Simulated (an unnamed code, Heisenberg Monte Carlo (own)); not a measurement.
# From J_ij to an ordering temperature, by hand: GdB2Rh3

Given the computed couplings of GdB2Rh3, work out by hand what they imply, and check the program's own numbers.

Method: PBEsol with U = 6 eV on Gd f; plane-wave spin-polarised DFT, collinear, default PAW files, exchange couplings from one run's states, in the unnamed code.

In doubt: couplings from runs with rigid moments are approximate, which bears on exchange couplings and what follows from them.

## 1. The starting structure

Symmetry: P6/mmm, No. 191, hexagonal system. Conventional cell: a = 5.403 Å, b = 5.403 Å, c = 3.112 Å, α = 90.00°, β = 90.00°, γ = 120.00°. Gd has 2 Gd at 3.11 Å and 12 Rh at 3.12 Å and 6 B at 3.12 Å nearest. B has 6 Rh at 2.20 Å and 5 B at 3.11 to 3.12 Å and 3 Gd at 3.12 Å nearest. Nearest to Rh lie 4 B at 2.20 Å and 6 Rh at 2.70 to 3.11 Å and 4 Gd at 3.12 Å. Farther neighbours are not listed.

As a file:

```cif
data_structure
_symmetry_space_group_name_H-M 'P 1'
_symmetry_Int_Tables_number 1
_cell_length_a 5.4030
_cell_length_b 5.4030
_cell_length_c 3.1120
_cell_angle_alpha 90.000
_cell_angle_beta 90.000
_cell_angle_gamma 120.000
_cell_volume 78.68
loop_
_atom_site_label
_atom_site_type_symbol
_atom_site_fract_x
_atom_site_fract_y
_atom_site_fract_z
_atom_site_occupancy
Gd1 Gd 0.00000 0.00000 0.00000 1
B2 B 0.33333 0.66667 0.00000 1
B3 B 0.66667 0.33333 0.00000 1
Rh4 Rh 0.50000 0.00000 0.50000 1
Rh5 Rh 0.50000 0.50000 0.50000 1
Rh6 Rh 0.00000 0.50000 0.50000 1
```

## 2. What the run gave

input.yaml reads:

```yaml
crystal:
  lattice:
    - [5.403, 0.0, 0.0]
    - [-2.7015, 4.6791352566, 0.0]
    - [0.0, 0.0, 3.112]
  atoms:
    - { symbol: Gd, position: [0.0, 0.0, 0.0], spin: 7.1 }
    - { symbol: B, position: [0.3333333333, 0.6666666667, 0.0] }
    - { symbol: B, position: [0.6666666667, 0.3333333333, 0.0] }
    - { symbol: Rh, position: [0.5, 0.0, 0.5] }
    - { symbol: Rh, position: [0.5, 0.5, 0.5] }
    - { symbol: Rh, position: [0.0, 0.5, 0.5] }
magnetization:
  spin_polarized: true
kpoints:
  mp_grid: { grid: [10, 10, 14] }
  band_path:
    path:
      - [0.0, 0.0, 0.0]
      - [0.5, 0.0, 0.0]
      - [0.3333333333, 0.3333333333, 0.0]
      - [0.0, 0.0, 0.0]
      - [0.0, 0.0, 0.5]
      - [0.5, 0.0, 0.5]
      - [0.3333333333, 0.3333333333, 0.5]
    npoints: 11
hamiltonian:
  xc: pbesol
  hubbard:
    sites: [{ species: Gd, l: f, u_eff: 6.0 }]
    projectors: ortho-atomic
scf:
  occupations: { method: fermi_dirac, width: 0.15 }
  lower_state_search: "off"
output:
  write_bands: true
  eigenstates:
    nscf_kmesh: { grid: [10, 10, 16] }
    top_band: c114
    exchange_couplings: { magnetic: [{ species: Gd }] }
checkpoint:
  read: ground.run
```

Run with:

```bash
dft run input.yaml --threads 8 --pin off --max-ram 15360MiB --backend cpu --events-out ev --progress --plain --runs-dir out
```

Numbers of over 12 decimals in the logs are rounded to 6 here.

The log of the run:

```text
[...]
k-point 1 ↑: bands = [... 34 lower, 17.1370, 17.1370, 17.5136, 17.5136, 17.8965, 18.3693, 18.3693, 19.2589, ... 9 higher]
  k-point 2 ↑: bands = [... 34 lower, 17.1995, 17.1995, 17.3319, 17.3319, 17.7798, 18.7718, 18.7718, 19.3713, ... 9 higher]
  k-point 111 ↓: bands = [... 34 lower, 18.3979, 19.0130, 21.0225, 21.9244, 22.1490, 22.1976, 22.3201, 22.4218, ... 9 higher]
Occupation matrices written to <dir>
[key lines of the parts left out:]
SCF converged after 2 iterations
Magnetization: 7.1753 μB (41.0877 up, 33.9123 down)
Free energy (F): -28553.821791 eV
Fermi energy:    18.829392 eV
```

Elapsed: 13 min, on 8 threads of Intel Xeon at 2.70GHz, shared host; peak memory 6.5 GiB; 1.7 h of CPU time.

This run about the ferromagnetic state, at constrained moments, gave the couplings below. The convention is E = −Σ J_ij e_i·e_j over ordered pairs of unit vectors, so every pair counts twice and J > 0 favours parallel moments. The Gd atoms that carry the moments see the same couplings, so one of them stands for all; s is +1 for neighbours whose moment is parallel in this state and −1 for opposed ones.

```csv
distance (Å),neighbours z,s,J (meV)
3.11,2,+1,4.28
5.40,6,+1,0.273
6.22,2,+1,1.03
6.24,12,+1,0.19
8.24,12,+1,-0.00047
9.34,2,+1,0.276
```

Shells beyond 9.34 Å are left out: from this cut on the running sum stays, over the next shells, within 2.5 % of the sum out to 10.8 Å, so closeness to the program's value is partly built in; the exercise shows the formula.

## 3. Mean-field temperature

In mean field each spin sees h = 2 J₀ m along its own direction, with J₀ = Σ z s J (the 2 comes from counting each pair twice). For classical unit spins m = coth x − 1/x with x = h/k_BT, which is x/3 for small x, so order sets in at k_BT = 2 J₀/3.

| distance (Å) | z × s × J | term (meV) | running J₀ (meV) | 2 J₀/3k_B (K) |
| --- | --- | --- | --- | --- |
| 3.11 | 2 × (+1) × (4.28) | 8.56 | 8.56 | 66.2 |
| 5.40 | 6 × (+1) × (0.273) | 1.64 | 10.2 | 78.9 |
| 6.22 | 2 × (+1) × (1.03) | 2.06 | 12.3 | 94.8 |
| 6.24 | 12 × (+1) × (0.19) | 2.28 | 14.5 | 112 |
| 8.24 | 12 × (+1) × (-0.00047) | -0.00564 | 14.5 | 112 |
| 9.34 | 2 × (+1) × (0.276) | 0.552 | 15.1 | 117 |

With k_B = 0.08617 meV/K: T = 2 × 15.08 / (3 × 0.08617) = 117 K. The program, summing all shells, gives 120 K.

## 4. Spin waves

A small precession e_i ∝ exp(iq·R_i) about the ferromagnet obeys ħω(q) = (2g/μ)[J(0) − J(q)], without damping, with g = 2, μ = 7.176 the moment in Bohr magnetons that a rotation carries, and J(q) = Σ J cos(q·R). At the point A, q = (0.000, 0.000, 0.500) in fractions of the reciprocal vectors:

| distance (Å) | z | Σ cos(q·R) | (z − Σ cos) × J (meV) |
| --- | --- | --- | --- |
| 3.11 | 2 | -2.00 | 17.1 |
| 5.40 | 6 | 6.00 | 0 |
| 6.22 | 2 | 2.00 | 0 |
| 6.24 | 12 | -12.00 | 4.56 |
| 8.24 | 12 | 12.00 | 0 |
| 9.34 | 2 | -2.00 | 1.10 |

The sum is 22.8 meV, so ħω = 4 × 22.78 / 7.176 = 12.7 meV. The program's branch has 12.9 meV there.

## 5. Long waves

For small q, 1 − cos(q·R) ≈ (q·R)²/2, and the mean over directions gives q²R²/6. So ħω = D q² with D = (4/μ) Σ z J R²/6 = 32.2 meV Å² from the listed shells; the program's fit gives 37.1 meV Å². The weight R² lets far shells count more here than in J₀, so the short table is less accurate for D.

## 6. Energies of other orders

The energy of a collinear order is −Σ z s J a spin, with the signs s of that order. Summed by program over every pair out to 10.8 Å, against the free energies of self-consistent runs at a smearing of 0.15 eV (meV a magnetic atom, above «ferro +»; q in fractions of the reciprocal vectors of the smallest cell):

| typed order | from the couplings | self-consistent | largest moment (μB) |
| --- | --- | --- | --- |
| antiferro q=(0,1/2,0) +− | 5.51 | 5.28 | 7.12 |
| antiferro q=(0,1/2,1/2) +− | 22.1 | 23.2 | 7.06 |
| antiferro q=(0,0,1/2) +− | 23.0 | 23.6 | 7.06 |

## 7. Summary of results

- J₀ from the table: 15.1 meV
- mean-field temperature by hand: 117 K
- mean-field temperature of the program: 120 K
- magnon at A, by hand and by the program: 12.7 and 12.9 meV
- spin-wave stiffness, by hand and by the program: 32.2 and 37.1 meV Å²

What this shows: The table gives J₀ = 15.1 meV and a mean-field temperature of 117 K, 2.8 % from the program's value. Summed by distance, the neighbours at 3.11 Å support the order most, with 8.56 meV. The couplings miss the energies of the other orders by up to 5 %; leaving out the last 1 Å of pairs moves the sums by up to 0.258 meV. Fluctuations lower the estimate: 77.9 K by Tyablikov, 74.4 K by Monte Carlo (own code), smoothed heat-capacity peak and 81.0 K by its susceptibility peak, against 120 K in mean field.

What this leaves open: In sibling runs with other settings (the kind of rotation, the Hubbard U, the functional and Hund's J; 1 of 6 at rigid moments) the mean-field temperature, where this order stays the lowest by its couplings, runs from 67.5 to 155 K. This exercise is set only for crystals whose listed pairs give the program's mean-field value within 4 %, so that agreement is no test of the method. Temperatures are for classical spins of fixed length. Couplings of f moments are uncertain: rigid ones can be several times the constrained ones, and both can miss. The cell is a database entry; whether it is the phase that this substance takes at low temperature was not checked, so the results belong to this structure alone. The program's own search for lower states was off in the run that this rests on. The 4f shell is half filled, so it carries no orbital moment to first order.

[Logs and program files are shortened in this print: banners, set-up blocks, solver, clock and traceback lines can be left out without a mark of their own.]

[Logs are printed without paths, hosts, clocks, repeated set-up lines and the standing remarks that a program may print on its own settings, such as how far it seeks lower states.]

[Hosts, paths, dates, database ids (printed as entryN), source tags and the programs' standing remarks are cut or masked in the printed files.]

[Where a cell is said to come from a database of computed structures, the database is the Materials Project.]
